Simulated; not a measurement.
# GaBO3 (R-3c): V_B-V_O, q = −1, part 3 of 3

Aim: the structure, spin and electronic states of V_B-V_O in GaBO3 (R-3c) with charge −1. The model is a cell of 80 host atoms with 1 B and 1 O taken out.

Plane-wave PAW DFT, PBEsol; relaxation and single points of a defect supercell at fixed charge in a uniform background.

So far. Step 3 (Levels and charges at this geometry): Under PBEsol at the first k-point of a 2×2×2 shifted mesh, the highest filled state is spin up, spread over 10 of 78 atoms, and the lowest empty one, 1.58 eV below it, is spin down, spread over 3 of 78 atoms.

## (4) A variation

Level of this step: plane-wave DFT, PBEsol; single point of a charged defect supercell on the structure relaxed with PBEsol, settings changed.

A result that moves with a numerical setting isn't converged in it, so settings are changed against the first run's last step.

File qm1_M2.try0/input.yaml:

```yaml
crystal:
  lattice:
    - [4.58490461, 2.64709591, 9.44984533]
    - [-4.58490461, 2.64709591, 9.44984533]
    - [0.0, -5.29419183, 9.44984533]
  atoms:
    - { symbol: Ga, position: [0.25028983, 0.24994526, 0.24841494] }
    - { symbol: Ga, position: [0.00058658, -0.00143044, 0.00040183] }
[... 18 atom lines left out ...]
    - { symbol: Ga, position: [0.2648196, 0.74875524, 0.24061344] }
    - { symbol: Ga, position: [-0.01366567, 0.5085537, 0.00036827] }
[... 2 atom lines left out ...]
    - { symbol: O, position: [0.47255679, 0.77931993, 0.12954938] }
[... 1 atom line left out ...]
    - { symbol: O, position: [0.27825273, 0.62446088, 0.47147653] }
    - { symbol: O, position: [0.3820009, 0.52188129, 0.22465374] }
[... 12 atom lines left out ...]
    - { symbol: Ga, position: [0.75219011, 0.24794435, 0.24576833] }
[... 3 atom lines left out ...]
    - { symbol: O, position: [0.97276777, 0.27767184, 0.12474475] }
[... 2 atom lines left out ...]
    - { symbol: O, position: [0.72504747, 0.37081373, 0.02323745] }
[... 17 atom lines left out ...]
    - { symbol: O, position: [0.86914936, 0.52448099, 0.22726098] }
[... 1 atom line left out ...]
    - { symbol: O, position: [0.52608891, 0.72602659, 0.3783212] }
[... 1 atom line left out ...]
    - { symbol: Ga, position: [0.49908298, 0.50339854, 0.5009225] }
[... 4 atom lines left out ...]
    - { symbol: O, position: [0.77855093, 0.61960276, 0.96989527] }
[... 2 atom lines left out ...]
    - { symbol: O, position: [0.52408688, 0.72415768, 0.87403896] }
  host:
    repeats: [2, 2, 2]
    atoms:
      - { symbol: Ga, position: [0.5, 0.5, 0.5] }
      - { symbol: Ga, position: [0.0, 0.0, 0.0] }
      # ... 8 more atoms of the perfect host
  symmetry: { detect: false }
total_charge: -1
basis:
  ecutwfc: "600 eV"
  xc_grid: 2
hamiltonian:
  xc: pbesol
kpoints:
  mp_grid: { grid: [1, 1, 1], shift: [0.25, 0.25, 0.25] }
magnetization:
  spin_polarized: true
  initial_magnetization: 2
  spin_locking: { lock_magnetization: hard }
scf:
  occupations: { method: fixed }
  max_iter: 60
output:
  forces: true
  eigenvalues: true
  charged_corrections:
    epsilon: [3.9, 3.9, 3.48]
    static_epsilon: [10.39, 10.39, 11.08]
    defect_position: [0.625, 0.549731, 0.200269]
```

Launch:

```bash
dft run input.yaml --threads 4 --pin off --max-ram 14131MiB --backend cpu --events-out ev --progress --plain --runs-dir out
```

Numbers of over 12 decimals in the logs are rounded to 6 here.

Output:

```text
[...]
Crystal: 78 atoms, lattice volume = 688.139 Å³
Basis set: ecut = 600 eV, 22969 PW (Γ), exchange–correlation on 180×180×180 points (8 copies of the dense FFT grid, shifted against one another)
Bands: 347, of which v1, the nominal top of the filled ones, is band 268 counted from 1 (267 counted from 0)
Symmetry: 1 space group operations
k-points: 1
[...]
Starting moments: Σ|m| = 2 μB on 78 of 78 sites
[...]
SCF iter   1: F=—  HF=-88594.937658 eV  |F-HF|=—  |Δ(HF+E_count)|=         —  Δρ=6.29e-2 (↑5.86e-2 ↓6.29e-2)  dr2=5.33e1  dr2_m=6.06e-1  M=2.000 μB ∫|m|=2.058 μB  β_m=0.30  ethr=3.10e-3  ⟨swp⟩=5.0  Hψ=2164  notcnv=0  defer=150
[...]
SCF iter  12: F=-88575.748509 eV  HF=-88575.748509 eV  |F-HF|=1.58e-8  |Δ(HF+E_count)|=   9.69e-8  Δρ=1.22e-6 (↑1.22e-6 ↓1.13e-6)  dr2=2.88e-8  dr2_m=4.28e-10  M=2.000 μB ∫|m|=2.134 μB  ethr=1.87e-11  ⟨swp⟩=13.5  Hψ=3605  notcnv=0
SCF 1 converged in 12 iterations: F = -88575.748509 eV  dr2 = 2.88e-8
[...]
SCF converged after 12 iterations
[...]
Magnetization: 2.0000 μB (269.0000 up, 267.0000 down)
Absolute magnetization: 2.0994 μB (∫|ρ↑−ρ↓|, with the PAW one-centre terms)
[...]
Per-site moments (μB) at R_I (Å): [(0.000828094, 0.812055), (0.000348863, 0.813993), (0.00136824, 0.567423), [... 75 left out ...]
Free energy (F): -88575.748509 eV
[...]
Internal energy: -88575.748509 eV  (E = F + TS)
E sigma→0 (E₀):  -88575.748509 eV
Fermi energy:    9.535227 (↑ 10.292979, ↓ 7.947183) eV
[...]
--- Forces (eV/Å), atoms counted from 1 ---
  atom   1  Ga     0.00116359    -0.00015001     0.00015082
  atom   2  Ga    -0.00106572     0.00034905     0.00056380
  [... 18 atoms left out ...]
  atom  21  Ga    -0.00364635    -0.00005434    -0.00055619
  atom  22  Ga     0.00196801     0.00038098    -0.00000487
  [... 2 atoms left out ...]
  atom  25  O      0.00097568    -0.00171960    -0.00122985
  [... 2 atoms left out ...]
  atom  28  O     -0.00231358     0.00127707     0.00104178
  [... 12 atoms left out ...]
  atom  41  Ga    -0.00128897    -0.00019537     0.00193382
  [... 6 atoms left out ...]
  atom  48  O     -0.00122141     0.00084167    -0.00296793
  [... 17 atoms left out ...]
  atom  66  O     -0.00105224     0.00188800     0.00014928
  [... 1 atom left out ...]
  atom  68  O      0.00311593    -0.00020962     0.00063956
  [... 1 atom left out ...]
  atom  70  Ga    -0.00058266    -0.00191534    -0.00034350
  [... 4 atoms left out ...]
  atom  75  O      0.00034489    -0.00055659     0.00025569
  [... 3 atoms left out ...]
  max |Σ_I F_I| component: 1.19e-5 eV/Å
[...]
--- Band table (eV) ---
[...]
```

Elapsed: 75 s, on 4 threads of Arm Neoverse V1, shared host; peak memory 4.2 GiB.

The change under test: crystal.symmetry = {"detect": false} and basis.ecutwfc = "600 eV" (was 420). Keys that steer the run, such as step limits, occupations and the start, can differ too, as the input shows.

The energy moves by -0.362 eV against the sound run on this structure.

From the caveats of place-levels on the PBEsol run of this state at a 2×2×2 shifted mesh, each cut to its opening words:

- charge −1 (2 μB): the host's ions (past the first shell or, of a walk that freed a part, those that it held) aren't shown at rest: they stand up to 0.117 Å off their sites, 0.87 [...]
- charge −1 (2 μB): its displacements don't fall off away from the defect: farther atoms stand 0.017 Å off the host's places
- charge −1 (2 μB): its moments are held at its close (magnetization.spin_locking), by a field of 1.001 eV a Bohr magneton, and its energy and levels are of the state that this [...]

## (5) What came out

| Quantity | Value |
| --- | --- |
| charge | −1 |
| total moment | 2.00 μB, locked in the input |
| energy over the lowest state of this charge, uncorrected | 2.09 eV |
| energy gained in the first finished relaxation of this state as set up | 3.23 eV, from the randomly displaced start |
| largest displacement from the ideal sites | 0.12 Å |
| atoms nearest to the centre | O 1.85, O 1.85, Ga 2.41, Ga 2.42, O 2.67, O 2.67 Å |
| correction by place-levels, image charge and alignment (PBEsol) | 0.49 eV |
| highest filled state at the first k-point | spin up, spread over 10 of 78 atoms |
| lowest empty state at the first k-point | 1.58 eV below it, spin down, spread over 3 of 78 atoms |
| largest moment in an atom's sphere | 0.39 μB on O75; 1 other comes within a tenth of that |

**Reading.** At charge −1 the cell relaxes by 3.23 eV from its start (a figure that depends in part on that start) in its first finished relaxation; after the last one (PBEsol) atoms stand up to 0.12 Å from the ideal sites; at the first k-point the highest filled state is spread over 10 of 78 atoms and the lowest empty one lies 1.58 eV below it. place-levels (PBEsol) holds charge −1 at 0 μB (lowest) and 2 μB (2.06 eV over the lowest), and puts (0/−1) at 1.81 eV and (−1/−2) at 4.07 eV above the valence top, with a gap of 4.17 eV. Another run of this charge, with another spin or start, lies 2.09 eV lower under PBEsol at a 2×2×2 shifted mesh, so this is not the ground state. The energy fell by 3.229 eV from the randomly displaced start; against the sites as typed, Ga21 ends farthest off, by 0.12 Å, once the mean shift is taken out. What this leaves open: PBEsol makes the gap too small and tends to spread out bound carriers; force components of up to 0.20 eV/Å remain in a run at the final settings.

[Logs are printed without paths, hosts, clocks, repeated set-up lines and the standing remarks that a program may print on its own settings, such as how far it seeks lower states.]

[Hosts, paths, dates, database ids (printed as entryN), source tags and the programs' standing remarks are cut or masked in the printed files.]

[A defect's name tells the site on which it was built; relaxed atoms can leave that site.]

[For some hosts the program warned that the k-mesh of the response run may be too coarse for force constants and the static dielectric constant; such warnings are not shown here.]
